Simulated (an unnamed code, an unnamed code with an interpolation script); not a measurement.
Rows from a G0W0 calculation on VInO4 (Cmcm) (unnamed code; G0W0 on LDA, plane waves, PAW; PAW set soft_1; 4×4×2 mesh, 677 empty bands, screening to 150 eV, PAW set soft_1 files), in eV. Spin-orbit coupling is left out.

```csv
row,k,band,start,Σx,Σc at the solution,Vxc
A,"(-0.500, -0.500, 0.000)",v3,4.882,-25.935,4.266,-21.156
B,"(-0.500, -0.500, 0.000)",v1,5.035,-26.519,4.110,-21.911
C,"(-0.500, -0.500, 0.000)",c1,8.057,-15.730,-5.667,-22.990
D,"(-0.500, -0.500, 0.000)",c2,8.386,-16.387,-6.444,-24.591
E,"(-0.500, -0.500, 0.000)",v2,4.913,-26.457,4.157,-21.776
F,"(-0.500, -0.500, 0.000)",c3,8.661,-16.570,-6.289,-24.569
```

Q: Give the quasiparticle energies and the shift of each level.

The quasiparticle equation reads E = start + Σx + Σc(E) − Vxc.

```csv
row,E (eV),shift (eV)
A,4.369,−0.514
B,4.537,−0.498
C,9.649,+1.593
D,10.146,+1.760
E,4.389,−0.524
F,10.371,+1.710
```

The gap over the computed points goes from 3.02 eV to 5.11 eV.

Limits: not at the basis limit; no spin polarisation; no spin-orbit coupling; coarse k mesh.

The run (unnamed code, G0W0, LDA, VInO4, 12 atoms, k-mesh 4×4×2, cutoff 420 eV, 677 empty bands, screening cutoff 150 eV, contour deformation) took 23 min on 8 threads of Arm Neoverse V2, shared host.

[Paths, hosts, dates, memory and timing lines, banners, echoed tables and standing remarks are left out of the program output.]

[Logs are printed without paths, hosts, clocks, repeated set-up lines and the standing remarks that a program may print on its own settings, such as how far it seeks lower states.]

[Runs of the session that timed out or met a known fault of the program may be left out.]

[Hosts, paths, dates, database ids (printed as entryN), source tags and the programs' standing remarks are cut or masked in the printed files.]
